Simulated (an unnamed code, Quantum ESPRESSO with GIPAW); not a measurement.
# C_Q, η_Q and the second-order shift of 91Zr in Cs2ZrF6

A plane-wave PAW calculation (PBEsol, the unnamed code) gives this electric field gradient, in 10²¹ V/m² and Cartesian axes, at one Zr site of Cs2ZrF6 (atom 3; ZrF6; site symmetry -3m):

```
     -2.0891        0.0000        0.0000
      0.0000       -2.0891        0.0000
      0.0000        0.0000        4.1782
```

91Zr has spin 5/2, Q = -0.176 barn and |γ|/2π = 3.9748 MHz/T. The cell is the P-3m1 form of a database entry, atoms relaxed, static and at 0 K, with no spin-orbit coupling beside its heavy atoms. The PAW files were made for PBE.

**Task.** Find C_Q, η_Q and ν_Q, and the shift and width of the central transition under fast MAS at 9.4 T and 14.1 T.

1. The tensor is symmetric and traceless. Its eigenvalues, ordered by size, are V_xx = -2.0891, V_yy = -2.0891 and V_zz = 4.1782.

2. η_Q = (V_xx − V_yy)/V_zz = 0.000.

3. C_Q = eQV_zz/h. One unit of 10²¹ V/m² with one barn gives 24.18 MHz, so C_Q = 24.18 × −0.176 × 4.1782 = -17.781 MHz. A spectrum shows its size, not its sign.

4. ν_Q = 3C_Q/[2I(2I−1)] = 2.667 MHz in size, and P_Q = |C_Q|√(1 + η²/3) = 17.781 MHz.

5. The resonances lie at ν0 = 37.36 and 56.04 MHz, so ν_Q/ν0 is 0.071 at most and second order holds. The centre of gravity moves by δ_Q = −(3/40)(P_Q/ν0)² F × 10⁶ ppm, with F = [I(I+1) − 3/4]/[I²(2I−1)²] = 0.08: -1359 ppm at 9.4 T and -604 ppm at 14.1 T.

6. Summing the second-order term over orientations gives a full width of 2911 ppm (109 kHz) and 1294 ppm (73 kHz). In ppm both fall as 1/B²: (9.4/14.1)² = 0.444. The spinning rate must pass the static width for this shape to show cleanly.

Measured cost: 2.3 s on 4 threads of Arm Neoverse V1, shared host (unnamed code, SCF and fields at the nuclei, PBEsol, Cs2ZrF6, 9 atoms, k-mesh 3×3×4, cutoff 420 eV).

[Banner, clock, file and message-heading lines were taken out of the pw.x and gipaw.x logs.]

[Logs are printed without paths, hosts, clocks, repeated set-up lines and the standing remarks that a program may print on its own settings, such as how far it seeks lower states.]

[Hosts, paths, dates, database ids (printed as entryN), source tags and the programs' standing remarks are cut or masked in the printed files.]

[This study's Quantum ESPRESSO runs used a patched development version (8.0dev).]
